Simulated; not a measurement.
# The interstitial Mg_i (void) in AlN (P6_3mc) at charge 0, part 2 of 2

Wanted: the geometry of Mg_i (void) at charge 0 in AlN (P6_3mc), and the states that it brings. We take a cell of 72 host atoms with 1 Mg put in.

Plane-wave PAW DFT, r2SCAN; relaxation and single points of a defect supercell.

So far: The structure; Geometry, r2SCAN.

**2. Geometry, r2SCAN (continued)**

Level of this step: plane-wave PAW DFT, r2SCAN; relaxation of all atoms of a defect supercell; PAW set soft_1.

Step by step:

| step | energy less that of the first step (eV) | largest force component (eV/Å) |
| --- | --- | --- |
| 1 | 0.0000 | 6.7216 |
| 2 | -4.1877 | 3.4220 |
| 3 | -6.1584 | 1.2999 |
| 4 | -6.2495 | 1.3711 |
| 5 | -6.7314 | 0.7862 |
| 6 | -6.8967 | 0.2716 |
| 7 | -6.9141 | 0.2378 |
| 8 | -6.9223 | 0.0656 |
| 9 | -6.9238 | 0.0293 |
| 10 | -6.9241 | 0.0162 |

The atoms that moved most (Å, from the sites as typed, ahead of the random displacement, the mean shift of all atoms taken out):

| atom | dx | dy | dz | length |
| --- | --- | --- | --- | --- |
| Al33 | -0.003 | -0.214 | -0.198 | 0.291 |
| Al41 | -0.182 | 0.110 | -0.195 | 0.288 |
| Al65 | 0.184 | 0.107 | -0.192 | 0.286 |
| Al34 | 0.120 | 0.068 | 0.183 | 0.229 |
| Al58 | -0.122 | 0.066 | 0.179 | 0.226 |
| Al66 | -0.003 | -0.136 | 0.178 | 0.224 |
| N35 | -0.004 | -0.102 | -0.197 | 0.222 |
| N43 | -0.083 | 0.056 | -0.193 | 0.217 |

The largest force component ends at 0.0162 eV/Å, within the tolerance of 0.02 eV/Å. The energy fell by 6.92 eV, counted from the randomly displaced start.

Neighbours of Mg73 at the end:

| atom | distance (Å) |
| --- | --- |
| N35 | 2.042 |
| N43 | 2.044 |
| N67 | 2.044 |
| Al41 | 2.302 |
| Al33 | 2.302 |
| Al65 | 2.304 |
| N36 | 2.315 |
| N68 | 2.322 |
| N60 | 2.324 |

**3. Single point**

The relaxed structure is kept and the sampling changed to a 2×2×2 shifted mesh. This run also reports how far each state near the gap is spread.

The sampling is now a 2×2×2 shifted mesh.

q0.point/input.yaml

```yaml
crystal:
  checkpoint: "../q0.relax.run"
  host: checkpoint
basis:
  ecutwfc: 500
  xc_grid: 2
hamiltonian:
  xc: r2scan
  pseudopotentials: { kind: paw, paw: { folder: soft_1 } }
kpoints:
  mp_grid: { grid: [2, 2, 2], shift: [0.5, 0.5, 0.5] }
scf:
  occupations: { method: fermi_dirac, width: 0.01 }
  max_iter: 80
output:
  forces: true
  eigenvalues: true
  charged_corrections:
    epsilon: [4.49, 4.49, 4.72]
    static_epsilon: [8.15, 8.15, 9.65]
    defect_position: [0.666667, 0.666667, 0.345]
  eigenstates: { localisation: true }
  populations: true
  band_densities: [{ bands: [v1, v1] }, { bands: [c1, c1] }]
  write_density: true
  write_potential: true
  volumetric_format: npy
  elf: true
checkpoint:
  read: "../q0.relax.run"
  write: "../q0.point.run"
  compress: false
  write_wavefunctions: false
  write_every: 100000
```

Run with:

```console
$ dft run input.yaml --threads 4 --pin off --max-ram 7536MiB --backend cpu --events-out ev --progress --plain --runs-dir out
```

Numbers of over 12 decimals in the logs are rounded to 6 here.

The log of the run:

```text
[...]
crystal.checkpoint: the structure is that of <dir>, a `relax` run, at its step 10: its result, under r2scan at a charge of 0 e; 73 atoms read, 0 with a starting moment; crystal.structure_sha256 for this input is
[...]
Crystal: 73 atoms, lattice volume = 748.907 Å³
Basis set: ecut = 500 eV, 18913 PW (Γ), exchange–correlation on 144×144×150 points (8 copies of the dense FFT grid, shifted against one another)
Bands: 222, of which v1, the nominal top of the filled ones, is band 149 counted from 1 (148 counted from 0)
Symmetry: 1 space group operations
[...]
k-points: 4 of 8 (time reversal used)
[...]
SCF iter   6: F=-35342.165064 eV  HF=-35342.165064 eV  |F-HF|=2.37e-8  |Δ(HF+E_count)|=   2.73e-7  Δρ=3.86e-6  dr2=8.36e-8  dr2_τ=1.19e-8  ethr=3.36e-11  ⟨swp⟩=14.5  Hψ=7002  notcnv=0
SCF 1 converged in 6 iterations: F = -35342.165064 eV  dr2 = 8.36e-8
[...]
SCF converged after 6 iterations
Free energy (F): -35342.165064 eV
[...]
Internal energy: -35342.165064 eV  (E = F + TS)
E sigma→0 (E₀):  -35342.165064 eV
Fermi energy:    12.021536 eV
[...]
--- Forces (eV/Å), atoms counted from 1 ---
  atom   1  Al     0.03737700    -0.01343989    -0.04125537
  atom   2  Al    -0.03874307     0.02515073    -0.02152563
  [... 30 atoms left out ...]
  atom  33  Al     0.04989893     0.00019958    -0.03367178
  [... 1 atom left out ...]
  atom  35  N      0.00475105     0.06250228     0.06198089
  atom  36  N     -0.03142777     0.00926285     0.01599255
  [... 4 atoms left out ...]
  atom  41  Al     0.02015579    -0.04001878    -0.02289268
  [... 1 atom left out ...]
  atom  43  N      0.02780978    -0.06138570     0.00121485
  [... 16 atoms left out ...]
  atom  60  N     -0.06215717     0.04666039     0.04325276
  [... 4 atoms left out ...]
  atom  65  Al     0.00574907    -0.04399988    -0.04321766
  [... 1 atom left out ...]
  atom  67  N     -0.03328779    -0.00991276     0.03742811
  atom  68  N     -0.03091424     0.02290661     0.02410323
  [... 4 atoms left out ...]
  atom  73  Mg     0.00877937     0.01053657    -0.04475073
  max |Σ_I F_I| component: 6.87e-2 eV/Å
--- Band table (eV) ---
[...]
[... further k-points left out ...]
--- Löwdin populations: 73 sites ---
  site symbol       q [e]
     0     Al      1.8556
     1     Al      1.8749
  [... 30 atoms left out ...]
    32     Al      1.9617
  [... 1 atom left out ...]
    34      N      6.1235
    35      N      6.0902
  [... 4 atoms left out ...]
    40     Al      1.9611
  [... 1 atom left out ...]
    42      N      6.1234
  [... 16 atoms left out ...]
    59      N      6.0892
  [... 4 atoms left out ...]
    64     Al      1.9615
  [... 1 atom left out ...]
    66      N      6.1224
    67      N      6.0898
  [... 4 atoms left out ...]
    72     Mg      8.2712
  spilling = 0.008814 (of n_electrons = 298.000000)
--- Band densities, each state counted as filled ---
  window                                       electrons  max residual (eV)  cut levels
  bands: [v1, v1]                               2.000000             2.4e-9           0
  bands: [c1, c1]                               2.000000             9.0e-5           0
```

Run time: 76 s. Hardware: 4 threads of Arm Neoverse V2, shared host; peak memory 4 GiB; 4.8 min of CPU time.

In the SCF lines HF is the Harris–Foulkes energy and dr2 the Hartree energy of the density residual, in eV; the loop may stop once dr2 is under the threshold and the program's other checks hold. Hψ counts applications of the Hamiltonian.

Under r2SCAN at a 2×2×2 shifted mesh the largest force component on this structure is 0.06 eV/Å.

From eigenstates.tsv, first k-point; energies on the run's zero. The participation number counts the atoms that a state is spread over, of 73; bands count from 0.

| spin | band | energy (eV) | occupation | participation | largest share on | share |
| --- | --- | --- | --- | --- | --- | --- |
| both | 143 | 6.691 | 2.00 | 33.1 | N59 | 0.09 |
| both | 144 | 6.786 | 2.00 | 36.1 | N51 | 0.07 |
| both | 145 | 6.818 | 2.00 | 32.0 | N11 | 0.07 |
| both | 146 | 6.938 | 2.00 | 33.7 | N59 | 0.07 |
| both | 147 | 6.990 | 2.00 | 14.8 | N59 | 0.14 |
| both | 148 | 11.409 | 2.00 | 12.5 | Al34 | 0.14 |
| both | 149 | 12.855 | 0.00 | 57.7 | Al21 | 0.03 |
| both | 150 | 13.045 | 0.00 | 67.0 | Al45 | 0.02 |
| both | 151 | 13.131 | 0.00 | 64.4 | Al1 | 0.03 |
| both | 152 | 13.245 | 0.00 | 62.8 | Al57 | 0.03 |
| both | 153 | 13.334 | 0.00 | 65.0 | Al6 | 0.03 |

Under r2SCAN at the first k-point of a 2×2×2 shifted mesh, the highest filled state is spread over 13 of 73 atoms, and the lowest empty one, 1.45 eV above it, is spread over 58 of 73 atoms.

Valence electrons by atom (Löwdin), nearest atoms first, with the excess over far atoms of the same element, which can also hold differences between inequivalent host sites (the log counts sites from 0):

| atom | distance from the centre (Å) | electrons | excess |
| --- | --- | --- | --- |
| Mg73 | 0.01 | 8.271 | - |
| N67 | 2.04 | 6.122 | 0.054 |
| N43 | 2.04 | 6.123 | 0.055 |
| N35 | 2.05 | 6.124 | 0.055 |
| Al41 | 2.30 | 1.961 | 0.099 |
| Al65 | 2.30 | 1.962 | 0.099 |
| Al33 | 2.31 | 1.962 | 0.099 |
| N68 | 2.32 | 6.090 | 0.021 |

Smooth density of the highest filled band in the ac plane at fractional y = 0.667, through the centre, with atoms of Mg within 0.45 Å of it.

Ten steps, logarithmic in the rise over the least value, from '_' (0.00 Å⁻³) to '@' (0.23 Å⁻³), each cell a mean:
```
____________________________________________________
____________________________________________________
____________________________________________________
____________________________________________________
__________________....__________________________....
__________________________....__________....________
________________________..::..__......__..::..______
________________________......--======--......______
__________________________..==**######**==::________
________________________..==**%%%%@@%%%%##==::______
________________________..++##@@@@@@@@@@%%++::______
______________________....--**%%@@@@@@@@##==....____
______________________..::::==##%%@@%%##++..::::____
______________________..----..==**##**==..----::____
________________________..::::__::__::....::::______
..______________......____......::..........____....
..______________........__________==..________......
..______________........______________________......
____________________________________________________
____________________________________________________
____________________________________________________
____________________________________________________
____________________________________________________
____________________________________________________
```
Columns run along a (9.3 Å), rows up along c (10.0 Å). Atoms in or near the plane, at fractional coordinates: Mg at (0.67, 0.34).

Smooth density of the lowest empty band in the ac plane at fractional y = 0.667, through the centre, with atoms of Mg within 0.45 Å of it.

Ten steps, logarithmic in the rise over the least value, from '0' (-0.04 × 1e-2 Å⁻³) to '9' (1.13 × 1e-2 Å⁻³), each cell a mean:
```
77767766766555445555455567
65456655555445555665454456
76555555666666666766555567
87765567788776677777667788
88765567888877677777778899
87654467788876566666667888
76544446677655444444555677
65445545666655543345676666
76655666777777655567889888
88766677889988777778899999
98776678899987788888889999
88765567888876788888767888
76555445677665678887655667
55455544555444456665455445
66555555565555544033444556
77665566777666665555666677
88765567887766765656777788
88754567888766666556677788
77556557777655555555665577
76566556777555545545565567
87766677887655445545566777
88888888888765555555567788
99998889988876555555556788
88888888888765555555445678
```
Columns run along a (9.3 Å), rows up along c (10.0 Å). Atoms in or near the plane, at fractional coordinates: Mg at (0.67, 0.34).

Valence density in the ac plane at fractional y = 0.667, through the centre, with atoms of Mg within 0.45 Å of it. It is the smooth field of the valence electrons, not physical close to the nuclei.

Ten steps, logarithmic in the rise over the least value, from '0' (0 e/Å³) to '9' (23 e/Å³), each cell a mean:
```
00122210000122210001222210
00122210000122210000122110
00012110000111100000111100
00001100000011000000011000
00001100000011100000011000
00111110000122110000122100
00122210000122210001122210
00122210000122110000122100
00011110000011100000111100
00001000000001111111110000
00001000000000111111100000
00111110000011111111111100
00122210000122111111122100
00122210000122211211122110
00011110000112115762122100
00001100000011128984111000
00011100000011115762111000
00112110000112111111121100
00122210000122210001222110
00122210000122210001222110
00011100000112100000121100
00001000000011000000011000
00001000000011000000011000
00011110000112100000111100
```
Columns run along a (9.3 Å), rows up along c (10.0 Å). Atoms in or near the plane, at fractional coordinates: Mg at (0.67, 0.34).

From the caveats of place-levels on the r2SCAN run of this state at a 2×2×2 shifted mesh, each cut to its opening words:

- charge 0: its alignment with the host at atomic sites is doubtful: the mean over the far sites moves by -0.0621 eV from their farther parts to their nearer, more than [...]
- charge 0: its displacements don't fall off away from the defect: farther atoms stand 0.05 Å off the host's places

**4. Results**

* charge: 0
* total moment: none, the run has no spin polarisation
* energy gained in the first finished relaxation of this state as set up: 6.92 eV, from the start as set up
* largest displacement from the places given at the start: 0.29 Å
* neighbours of Mg73: N 2.04, N 2.04, N 2.04, Al 2.30, Al 2.30, Al 2.30, N 2.31, N 2.32, N 2.32 Å
* highest filled state at the first k-point: spread over 13 of 73 atoms
* lowest empty state at the first k-point: 1.45 eV above it, spread over 58 of 73 atoms

**Reading.** At charge 0 the cell relaxes by 6.92 eV from its start (a figure that depends in part on that start) in its first finished relaxation; after the last one (r2SCAN) atoms stand up to 0.29 Å from the places given at the start; at the first k-point the highest filled state is spread over 13 of 73 atoms and the lowest empty one lies 1.45 eV above it. place-levels (r2SCAN) holds charge 0 at 0 μB, and puts (+1/0) at 4.85 eV above the valence top, with a gap of 4.88 eV. The energy fell by 6.924 eV from the randomly displaced start; against the sites as typed, Al33 ends farthest off, by 0.29 Å, once the mean shift is taken out. Limits: r2SCAN makes the gap too small and tends to spread out bound carriers.

[Logs are printed without paths, hosts, clocks, repeated set-up lines and the standing remarks that a program may print on its own settings, such as how far it seeks lower states.]

[Hosts, paths, dates, database ids (printed as entryN), source tags and the programs' standing remarks are cut or masked in the printed files.]

[A defect's name tells the site on which it was built; relaxed atoms can leave that site.]

[For some hosts the program warned that the k-mesh of the response run may be too coarse for force constants and the static dielectric constant; such warnings are not shown here.]
